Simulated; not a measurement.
# Bands by layer and vacuum level of the (110) face of hcp Sc (20-atom slab), part 3 of 3

Wanted: the bands by layer, the work function or ionisation potential, and valence spectra of the (110) face of hcp Sc (20-atom slab).

DFT, PBEsol, plane-wave PAW, default files, scalar-relativistic.

So far, work function, upper face (eV): step 2 (relaxing the atoms) 3.22.

**3. Bands by layer (continued)**

The planar mean, electrostatic potential oscillates, so the rows of the table below give means over windows of 1.57 Å about each position, cut where the curve ends. Its maxima inside the range that stand out by 2 % of the span (Å: eV): 9.0: -3.84, 10.6: -3.94, 12.2: -3.22, 13.7: -3.25, 15.4: -3.19, 17.2: -3.25, 18.7: -3.22, 20.3: -3.94, 21.9: -3.84. Its minima: 8.3: -7.51, 9.7: -7.19, 11.3: -7.34, 13.0: -7.25, 14.6: -7.26, 16.3: -7.26, 17.9: -7.25, 19.6: -7.34, 21.2: -7.19, 22.6: -7.51.

From the Fermi level. Planar mean, electrostatic potential against z; means over each step:

z (Å), planar mean, electrostatic potential (eV) and a bar from the least value:
```
     0.79       3.22 ##############################
     2.35       3.22 ##############################
     3.92       3.22 ##############################
     5.49       3.08 ##############################
     7.06       0.28 ####################
     8.63      -5.62 
    10.20      -5.56 
    11.77      -5.22 #
    13.34      -5.21 #
    14.91      -5.22 #
    16.48      -5.25 #
    18.05      -5.28 #
    19.62      -5.47 
    21.19      -5.49 
    22.76      -5.04 ##
    24.33       2.09 ##########################
    25.90       3.17 ##############################
    27.47       3.22 ##############################
    29.04       3.22 ##############################
    30.61       3.22 ##############################
```

Shapes are the site's partial DOS without matrix elements, which overweights lines from ligand s bands. Table of intensity, Sc L-alpha by emission energy less the core level's binding energy, zero at the Fermi level; read off at these points:

emission energy less the core level's binding energy (eV), intensity, Sc L-alpha (% of the unpolarised maximum) and a bar:
```
    -29.0        0.2 
    -28.0        0.4 
    -27.0        0.3 
    -26.0        0.1 
    -25.0        0.1 
    -24.0        0.0 
    -23.0        0.0 
    -22.0        0.0 
    -21.0        0.0 
    -20.0        0.0 
    -19.0        0.0 
    -18.0        0.0 
    -17.0        0.0 
    -16.0        0.0 
    -15.0        0.0 
    -14.0        0.0 
    -13.0        0.0 
    -12.0        0.1 
    -11.0        0.1 
    -10.0        0.1 
     -9.0        0.1 
     -8.0        0.1 
     -7.0        0.2 
     -6.0        0.3 
     -5.0        0.5 
     -4.0        1.1 
     -3.0        4.0 #
     -2.0       17.6 #####
     -1.0       61.9 ###################
     -0.3       99.4 ##############################
      0.0       70.1 #####################
      1.0        2.8 #
```

Recipe: projected DOS times atomic cross section and asymmetry factor (unpolarised light, 54.7° from the beam), occupied states only, Fermi edge at 77 K, a Lorentzian width of 0.1 eV growing by 0.08 eV per eV of binding energy, and a resolution of 0.3 eV. Each atom is damped by exp[−depth/(λ cos θ)], θ = 0° from the normal, λ from the universal curve. Curves are cut 10 eV under the photon energy, above any shell that the free atom's threshold puts out of reach, or at the lower edge of the window: 11.2 eV at 21.2 eV, 26.8 eV at 40.8 eV, 30 eV at 1486.7 eV and 30 eV at 9251.7 eV. A star in tables and legends marks shells that hold the states left over by the projection (1.5 % of the filled ones), a stand-in for orbitals that the files don't project on. Matrix elements of the solid and inelastic losses aren't modelled, nor non-dipole terms, which matter above 3 keV.

Share of each shell in the spectrum's area (%), by photon energy:

| shell | 21.2 eV | 40.8 eV | 1486.7 eV | 9251.7 eV |
| --- | --- | --- | --- | --- |
| Sc 4s | 1.4 | 1.7 | 2.6 | 11.2 |
| Sc 3p | 0.0 | 0.0 | 95.9 | 88.6 |
| Sc 3d | 98.4 | 98.2 | 1.4 | 0.2 |

Regions along c: top from 20.3 to 26.7 Å, middle from 13.1 to 17.8 Å.

States with weight above 0.08 nearest the zero at X of the zone, within the window kept, -5.0 to 1.0 eV (levels that the program groups as degenerate share a row):

| E (eV) | weight, total | weight, top | weight, middle |
| --- | --- | --- | --- |
| -0.17 | 2.00 | 0.62 | 0.33 |
| -0.16 | 2.00 | 0.52 | 0.44 |
| 0.03 | 2.00 | 0.34 | 0.67 |
| 0.07 | 2.00 | 0.52 | 0.14 |
| 0.11 | 2.00 | 0.24 | 0.60 |
| 0.21 | 2.00 | 0.37 | 0.91 |
| 0.22 | 2.00 | 0.12 | 1.10 |
| 0.28 | 2.00 | 0.45 | 0.57 |
| 0.32 | 2.00 | 0.45 | 0.34 |
| 0.46 | 2.00 | 0.28 | 0.83 |

States with weight above 0.08 nearest the zero at Y of the zone, within the window kept, -5.0 to 1.0 eV (levels that the program groups as degenerate share a row):

| E (eV) | weight, total | weight, top | weight, middle |
| --- | --- | --- | --- |
| -0.56 | 2.00 | 0.37 | 0.56 |
| -0.43 | 2.00 | 0.20 | 0.55 |
| -0.38 | 2.00 | 0.45 | 0.31 |
| -0.29 | 2.00 | 0.06 | 1.17 |
| -0.25 | 2.00 | 0.63 | 0.49 |
| -0.11 | 2.00 | 0.33 | 0.65 |
| -0.01 | 2.00 | 0.56 | 0.40 |
| 0.06 | 2.00 | 0.98 | 0.00 |
| 0.23 | 2.00 | 0.37 | 0.65 |
| 0.42 | 2.00 | 0.36 | 0.61 |

States with weight above 0.08 nearest the zero at S of the zone, within the window kept, -5.0 to 1.0 eV (levels that the program groups as degenerate share a row):

| E (eV) | weight, total | weight, top | weight, middle |
| --- | --- | --- | --- |
| -1.86 | 4.00 | 0.95 | 1.28 |
| -1.57 | 4.00 | 0.52 | 1.76 |
| -1.26 | 4.00 | 1.39 | 0.25 |
| 0.00 | 4.00 | 1.72 | 0.24 |
| 0.09 | 4.00 | 0.47 | 1.79 |
| 0.19 | 4.00 | 1.16 | 0.59 |
| 0.29 | 4.00 | 0.63 | 0.89 |
| 0.40 | 4.00 | 0.19 | 2.07 |
| 0.84 | 4.00 | 1.63 | 0.27 |
| 0.86 | 4.00 | 1.81 | 0.08 |

The largest force component on a free atom is 0.013 eV/Å, so the atoms are at rest for these settings too. At the Fermi level the DOS is 47.30 states/eV a cell, and on the broadened curves Sc 3d holds 85 % of the total there.

**4. What came out**

| Property | Result |
| --- | --- |
| work function | 3.22 eV |
| Sc 3d centre of the filled part above −10 eV, from the plotted curve, middle | -0.81 eV |
| Sc 3d centre of the filled part above −10 eV, from the plotted curve, layer 1 | -0.64 eV |
| Sc 3d centre of the filled part above −10 eV, from the plotted curve, layer 3 | -0.83 eV |

**Reading.** The Fermi level of the (110) face of hcp Sc (20-atom slab) lies 3.22 eV below the vacuum. Only the strongest levels a point were stored, too few to count surface states. At 21.2 eV the valence spectrum has its highest listed peak within 10.8 eV at 0.2 eV (Sc 3d). At 1486.7 eV the valence spectrum has its highest listed peaks within 13 eV at 0.2 eV (Sc 3d) and 0.8 eV (Sc 3d), and the deeper Sc 3p line at 27.9 eV is higher still (without the spin–orbit splitting that a measurement shows). The shell named is the one with most of the intensity, cross sections included, not always the one with most states there. In the main run, from 1486.7 eV towards hard X-rays the Sc 4s share grows by 9 points, as its cross section falls more slowly with photon energy than those of the shells it gains on.

Wall times of the underlying runs (PBEsol, Sc, 20 atoms, cutoff 420 eV), all on 4 threads of AMD EPYC 7R13 (Zen 3), shared host:

| run | k-mesh | wall time |
| --- | --- | --- |
| relaxation of atoms | 6×6×1 | 2.1 min |
| SCF, states at listed k-points, fields at the nuclei and DOS | 8×8×1 | 2.1 min |

[Logs are printed without paths, hosts, clocks, repeated set-up lines and the standing remarks that a program may print on its own settings, such as how far it seeks lower states.]

[Hosts, paths, dates, database ids (printed as entryN), source tags and the programs' standing remarks are cut or masked in the printed files.]

[Maps of the electrostatic potential energy from the program leave out the sawtooth potential of an applied field or a dipole correction, so their vacuum need not be flat; work functions include it.]
